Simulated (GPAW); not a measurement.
Records of electronic-structure calculations.

**SiC (Moissanite 3C): optical spectrum from first principles**

The structure is cubic, space group F-43m (No. 216). Conventional cell: a = 4.269 Å, b = 4.269 Å, c = 4.269 Å, α = 90.00°, β = 90.00°, γ = 90.00°. Nearest to Si lie 4 C at 1.85 Å. C has 4 Si at 1.85 Å nearest. Farther neighbours are not listed.

```
Si C
1.0
     0.00000    2.13452    2.13452
     2.13452    0.00000    2.13452
     2.13452    2.13452    0.00000
Si C
1 1
Direct
  0.00000 0.00000 0.00000
  0.75000 0.75000 0.75000
```

```
method                                                                                           : DFT, PBE, plane-wave PAW (GPAW data sets), scalar-relativistic, RPA, optical limit (and 2 further levels or steps)
program                                                                                          : GPAW 26.7.0
settings of one run                                                                              : response mesh 14×14×14, line width 0.15 eV, local field cutoff 50 eV, cutoff 500 eV, RPA kernel
cost                                                                                             : 3 runs, 16 s in all on 1 thread of Intel Xeon Platinum 8559C (Emerald Rapids), shared host (the runs of this entry)
notes                                                                                            : The atoms keep their fractional positions in the strained cell; they aren’t relaxed. Excitons and phonon-assisted transitions are missing; PBE gaps are as a rule too small, which pulls the onset down and ε∞ up. Distinct maxima of Im ε, read by a parabola through the highest points, lie at 7.24 eV (20), 8.72 eV (14) and 10.63 eV (6.6).
electronic dielectric constant ε∞, mean over x, y and z (by symmetry where fewer were run) (RPA) : 6.56
main peak of Im epsilon, first axis                                                              : 7.24 eV
```

At this level (PBE, RPA) SiC has ε∞ = 6.56 and n = 2.57 at 1550 nm, and Im ε peaks at 7.2 eV. On the mesh the gap is 1.29 eV and the least direct gap 4.60 eV, so on this mesh the band edges lie at different points.

[Machine, clock and banner lines and Python warnings are left out of the logs.]

[Logs are printed without paths, hosts, clocks, repeated set-up lines and the standing remarks that a program may print on its own settings, such as how far it seeks lower states.]

[Hosts, paths, dates, database ids (printed as entryN), source tags and the programs' standing remarks are cut or masked in the printed files.]
